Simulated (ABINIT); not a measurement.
# AlAs (F-43m): G0W0 with ABINIT, start to end

Aim: the G0W0 gap of AlAs (F-43m) on PBE, step by step.

Calculated with ABINIT 10.8.3; PBE and many-body steps on it, plane waves.

**What was measured.**

- Gap 3.018 eV: lowest direct gap at Gamma; earlier measurement quoted from literature, technique not stated; 300 K; bulk crystal (pure AlAs, literature value used as model input) (quoted in “Simultaneous Measurement of Mid-Infrared Refractive Indices in Thin-Film Heterostructures: Methodology and Results for GaAs/AlGaAs”, 2023, arxiv:2301.08293).

Report form: the programs' logs are mostly left out.

## Step 1: The structure

Symmetry: F-43m, No. 216, cubic system. The conventional cell has a = 5.661 Å, b = 5.661 Å, c = 5.661 Å, α = 90.00°, β = 90.00°, γ = 90.00°. Nearest to Al lie 4 As at 2.45 Å. Nearest to As lie 4 Al at 2.45 Å. Farther neighbours are not listed.

The cell and positions come from the Crystallography Open Database and are kept as given unless a step says otherwise.

## Step 2: Ground state

This step: ABINIT 10.8.3; DFT, PBE, plane waves, norm-conserving pseudopotentials.

The ground-state density comes first.

run.abi

```
acell 3*1.0 Angstrom
rprim 
  0.000000000000 2.830400000000 2.830400000000
  2.830400000000 0.000000000000 2.830400000000
  2.830400000000 2.830400000000 -0.000000000000
ntypat 2
znucl 13 33
natom 2
typat 1 2
xred 
  0.000000000000 0.000000000000 0.000000000000
  0.250000000000 0.250000000000 0.250000000000
pp_dirpath "pseudos"
pseudos "Al.upf, As.upf"
ecut 44
ngkpt 6 6 6
nshiftk 1
shiftk 0 0 0
kptopt 1
chksymbreak 0
nband 18
occopt 1
tolvrs 1e-10
nstep 60
prtwf 0
optforces 0
optstress 0
indata_prefix "in"
outdata_prefix "out"
tmpdata_prefix "tmp"
```

Started as:

```sh
> OMP_NUM_THREADS=1 mpirun -n 8 abinit run.abi > log
```

Run time: 9 s. Hardware: 8 MPI ranks of Arm Neoverse V1, shared host; peak memory 0.65 GiB; 71 s of CPU time.

This step gave:

```
total energy               : -8370.2986 eV
gap                        : 1.436 eV
k of the valence top       : 0, 0, 0
k of the conduction bottom : 0.5, 0.5, 0
least direct gap           : 2.044 eV
```

The gap is indirect, with the least direct gap 0.61 eV higher.

## Step 3: Bands along the symmetry lines

The cheap functional maps the bands first; the places of the edges decide which points the dearer methods must see.

run.abi

```
acell 3*1.0 Angstrom
rprim 
  0.000000000000 2.830400000000 2.830400000000
  2.830400000000 0.000000000000 2.830400000000
  2.830400000000 2.830400000000 -0.000000000000
ntypat 2
znucl 13 33
natom 2
typat 1 2
xred 
  0.000000000000 0.000000000000 0.000000000000
  0.250000000000 0.250000000000 0.250000000000
pp_dirpath "pseudos"
pseudos "Al.upf, As.upf"
ecut 44
iscf -2
irdden 1
kptopt 0
nkpt 50
kpt 
  0.00000000 0.00000000 0.00000000
  -0.06250000 -0.06250000 0.00000000
  -0.12500000 -0.12500000 0.00000000
  -0.18750000 -0.18750000 0.00000000
  -0.25000000 -0.25000000 0.00000000
  -0.31250000 -0.31250000 0.00000000
  -0.37500000 -0.37500000 0.00000000
  -0.43750000 -0.43750000 0.00000000
  -0.50000000 -0.50000000 0.00000000
  -0.48437500 -0.48437500 0.03125000
  -0.46875000 -0.46875000 0.06250000
  -0.45312500 -0.45312500 0.09375000
  -0.43750000 -0.43750000 0.12500000
  -0.42187500 -0.42187500 0.15625000
  -0.40625000 -0.40625000 0.18750000
  -0.39062500 -0.39062500 0.21875000
  -0.37500000 -0.37500000 0.25000000
  -0.37500000 0.00000000 0.37500000
  -0.32812500 0.00000000 0.32812500
  -0.28125000 0.00000000 0.28125000
  -0.23437500 0.00000000 0.23437500
  -0.18750000 0.00000000 0.18750000
  -0.14062500 0.00000000 0.14062500
  -0.09375000 0.00000000 0.09375000
  -0.04687500 0.00000000 0.04687500
  0.00000000 0.00000000 0.00000000
  0.00000000 0.00000000 0.06250000
  0.00000000 0.00000000 0.12500000
  0.00000000 0.00000000 0.18750000
  0.00000000 0.00000000 0.25000000
  0.00000000 0.00000000 0.31250000
  0.00000000 0.00000000 0.37500000
  0.00000000 0.00000000 0.43750000
  -0.00000000 -0.00000000 0.50000000
  -0.06250000 -0.03125000 0.46875000
  -0.12500000 -0.06250000 0.43750000
  -0.18750000 -0.09375000 0.40625000
  -0.25000000 -0.12500000 0.37500000
  -0.31250000 -0.15625000 0.34375000
  -0.37500000 -0.18750000 0.31250000
  -0.43750000 -0.21875000 0.28125000
  -0.50000000 -0.25000000 0.25000000
  -0.50000000 -0.28125000 0.21875000
  -0.50000000 -0.31250000 0.18750000
  -0.50000000 -0.34375000 0.15625000
  -0.50000000 -0.37500000 0.12500000
  -0.50000000 -0.40625000 0.09375000
  -0.50000000 -0.43750000 0.06250000
  -0.50000000 -0.46875000 0.03125000
  -0.50000000 -0.50000000 0.00000000
istwfk *1
nband 20
nbdbuf 2
tolwfr 1e-08
nstep 40
prtwf 0
prtvol 0
indata_prefix "in"
outdata_prefix "out"
tmpdata_prefix "tmp"
```

Elapsed: 14 s, on 8 MPI ranks; peak memory 0.57 GiB.

Numbers from this step:

| Quantity | Value |
| --- | --- |
| gap | 1.436 eV |
| k of the valence top | 0, 0, 0 |
| k of the conduction bottom | -0.5, -0.5, 0 |
| least direct gap | 2.044 eV |

The gap is 1.436 eV, as in the run before at this level.

Electronic bands along the path, in eV, zero at the top of the highest filled band:

```
    point  band 10  band 11  band 12  band 13  band 14  band 15  band 16  band 17
        Γ   -11.87     0.00     0.00     0.00     2.04     4.29     4.29     4.29
  halfway   -11.10    -3.21    -1.34    -1.34     2.59     3.78     6.84     6.84
        X    -9.91    -5.43    -2.17    -2.17     1.44     2.30    10.32    10.32
  halfway    -9.90    -5.35    -2.71    -2.08     1.80     3.03     9.53     9.58
        U    -9.94    -5.17    -3.41    -1.80     2.24     4.98     8.18     8.33
jump to K    -9.94    -5.17    -3.41    -1.80     2.24     4.98     8.18     8.33
  halfway   -11.03    -3.68    -2.00    -0.46     3.71     4.97     5.18     5.93
        Γ   -11.87     0.00     0.00     0.00     2.04     4.29     4.29     4.29
  halfway   -11.30    -3.39    -0.48    -0.48     2.61     4.92     4.92     6.45
        L   -10.46    -5.57    -0.83    -0.83     2.14     4.69     4.69     7.76
  halfway   -10.20    -5.26    -2.69    -1.54     3.67     4.25     6.69     7.66
        W    -9.88    -5.08    -3.18    -2.82     4.33     5.65     5.71     6.07
  halfway    -9.89    -5.28    -2.69    -2.54     2.50     3.41     8.13     8.86
        X    -9.91    -5.43    -2.17    -2.17     1.44     2.30    10.32    10.32
```

## Step 4: Empty states on the mesh, 6×6×6 mesh, 110 bands

The sums over transitions need many empty states on a uniform mesh; this step solves for them.

run.abi

```
acell 3*1.0 Angstrom
rprim 
  0.000000000000 2.830400000000 2.830400000000
  2.830400000000 0.000000000000 2.830400000000
  2.830400000000 2.830400000000 -0.000000000000
ntypat 2
znucl 13 33
natom 2
typat 1 2
xred 
  0.000000000000 0.000000000000 0.000000000000
  0.250000000000 0.250000000000 0.250000000000
pp_dirpath "pseudos"
pseudos "Al.upf, As.upf"
ecut 44
ngkpt 6 6 6
nshiftk 1
shiftk 0 0 0
kptopt 1
chksymbreak 0
iscf -2
irdden 1
istwfk *1
nband 110
nbdbuf 10
tolwfr 1e-09
nstep 60
prtvol 0
indata_prefix "in"
outdata_prefix "out"
tmpdata_prefix "tmp"
```

Elapsed: 33 s, on 8 MPI ranks; peak memory 0.66 GiB; 4.4 min of CPU time.

Numbers from this step:

```yaml
gap: 1.436 eV
k_of_the_valence_top: 0, 0, 0
k_of_the_conduction_bottom: 0.5, 0.5, 0
least_direct_gap: 2.044 eV
k_points_computed: 16
lowest_point_of_the_top_converged_band_above_the_valence_top: 77.4382 eV
```

On this mesh the gap is 1.436 eV.

## Step 5: Screening, 6×6×6 mesh, 100 bands, screening to 149.7 eV

The RPA dielectric matrix is built and inverted for each q.

This step: RPA screening on PBE, plane waves, norm-conserving pseudopotentials.

run.abi, as its differences from that of step 4:

```diff
@@ -20,10 +20,11 @@
 chksymbreak 0
-iscf -2
-irdden 1
 istwfk *1
-nband 110
-nbdbuf 10
-tolwfr 1e-09
-nstep 60
-prtvol 0
+occopt 1
+irdwfk 1
+optdriver 3
+nband 100
+ecuteps 5.5
+inclvkb 2
+awtr 1
+symchi 1
 indata_prefix "in"
```

Run time: 1.7 min. Hardware: 8 MPI ranks; peak memory 2.3 GiB.

Numbers from this step:

* ε∞ with local fields, on this mesh, along the program's q direction: 10.13
* the same without local fields: 11.50
* plasma frequency: 28.12 eV
* plane waves in the screening matrix: 169

Local fields lower ε∞ by 12 %.

## Step 6: Self-energy, 6×6×6 mesh, 100 bands, screening to 149.7 eV

The self-energy is evaluated for the states that the input lists, and the levels follow from it, in one-shot runs by the linearised quasiparticle equation.

This step: G0W0 on PBE, plane waves, norm-conserving pseudopotentials.

run.abi, as its differences from that of step 5:

```diff
@@ -23,8 +23,17 @@
 irdwfk 1
-optdriver 3
+optdriver 4
 nband 100
+gwcalctyp 0
+ecutsigx 44
+symsigma 1
+nkptgw 2
+kptgw 
+  0.0000000000 0.0000000000 0.0000000000
+  0.5000000000 0.5000000000 0.0000000000
+bdgw 
+  11 17
+  12 15
 ecuteps 5.5
-inclvkb 2
-awtr 1
-symchi 1
+irdscr 1
+ppmodel 1
 indata_prefix "in"
```

Elapsed: 8.9 s, on 8 MPI ranks; peak memory 1.9 GiB.

This step gave:

* G0W0 gap on the points computed: 1.914 eV
* starting gap on the mesh: 1.436 eV
* k of the valence top: 0, 0, 0
* k of the conduction bottom: 0.5, 0.5, 0
* Z at the valence top: 0.784
* Z at the conduction bottom: 0.802
* least direct G0W0 gap on the computed points: 2.778 eV

The gap on the mesh goes from 1.44 eV to 1.91 eV, a correction of +0.48 eV.

Limits: finite bands, cutoff and mesh; no spin-orbit coupling. v1 is the top filled band, c1 the lowest empty one. The levels before and after the correction (eV, zero at the valence-band top of each column):

```
           conduction bottom  valence top
Kohn-Sham               1.44         0.00
     G0W0               1.91         0.00
```

```
                       level  energy (eV)
Kohn-Sham            Γ v3-v1        0.000
Kohn-Sham               Γ c1        2.044
Kohn-Sham            Γ c2-c4        4.293
Kohn-Sham  (0.5 0.5 0) v2-v1       -2.173
Kohn-Sham     (0.5 0.5 0) c1        1.436
Kohn-Sham     (0.5 0.5 0) c2        2.301
     G0W0            Γ v3-v1        0.000
     G0W0               Γ c1        2.778
     G0W0            Γ c2-c4        4.935
     G0W0  (0.5 0.5 0) v2-v1       -2.387
     G0W0     (0.5 0.5 0) c1        1.914
     G0W0     (0.5 0.5 0) c2        2.907
```

## Step 7: Where the time went

Times are wall times on 8 MPI ranks of Arm Neoverse V1, shared host, good to a factor of about two.

```
                          step     time  share  memory (GiB)
                  ground state      9 s    5 %          0.65
bands along the symmetry lines     14 s    8 %          0.57
      empty states on the mesh     33 s   20 %          0.66
                     screening  1.7 min   61 %           2.3
                   self-energy    8.9 s    5 %           1.9
```

## Step 8: Summary of results

```yaml
pbe_gap: 1.44 eV, indirect
g0w0_gap_on_the_mesh: 1.91 eV
gw_settings: 6×6×6 mesh, 100 bands, screening to 149.7 eV, Godby-Needs plasmon pole
known_limits: not at the basis limit; no spin-orbit coupling
```

**Reading.** G0W0 moves the gap on the mesh from 1.44 eV to 1.91 eV (+0.48 eV), with Z of 0.78 and 0.80 at the edges. Local fields lower the RPA ε∞ on this mesh from 11.50 to 10.13. Only 2 of the mesh's irreducible points were corrected, so a valley elsewhere could overtake. The dearest step here is «screening». Against experiment, by G0W0@PBE: the direct gap of 2.78 eV lies −0.24 eV from the measured 3.018 eV (direct, 300 K, quoted 2023). An exciton line or allowed optical edge lies below the quasiparticle gap by the binding energy; a forbidden edge can push the onset above it. The calculation has static nuclei and no excitons; a measured gap holds zero-point and thermal motion, which mostly lowers it. Bands and cutoff are finite, so the gap is not at the basis limit. The miss can reach some tenths of an eV and take either sign; the mesh is an error of its own. In the G0W0 run levels were corrected at 2 k points alone, so a gap called «on the mesh» is the least over those, and an edge elsewhere would be missed. The many-body steps are scalar-relativistic: spin-orbit coupling is not in them.

[Paths, hosts, dates, memory and timing lines, banners, echoed tables and standing remarks are left out of the program output.]

[Logs are printed without paths, hosts, clocks, repeated set-up lines and the standing remarks that a program may print on its own settings, such as how far it seeks lower states.]

[Runs of the session that timed out or met a known fault of the program may be left out.]

[Hosts, paths, dates, database ids (printed as entryN), source tags and the programs' standing remarks are cut or masked in the printed files.]

[G0W0 gaps are taken among the corrected bands and points alone; a level outside them can change the order at an edge.]

[Where the unnamed code stands beside ABINIT at settings called matched, ABINIT's density can come from a denser mesh and the files from another edition; pairs whose starting gaps differed by over 0.03 eV were left out, so agreement reads better than it is.]
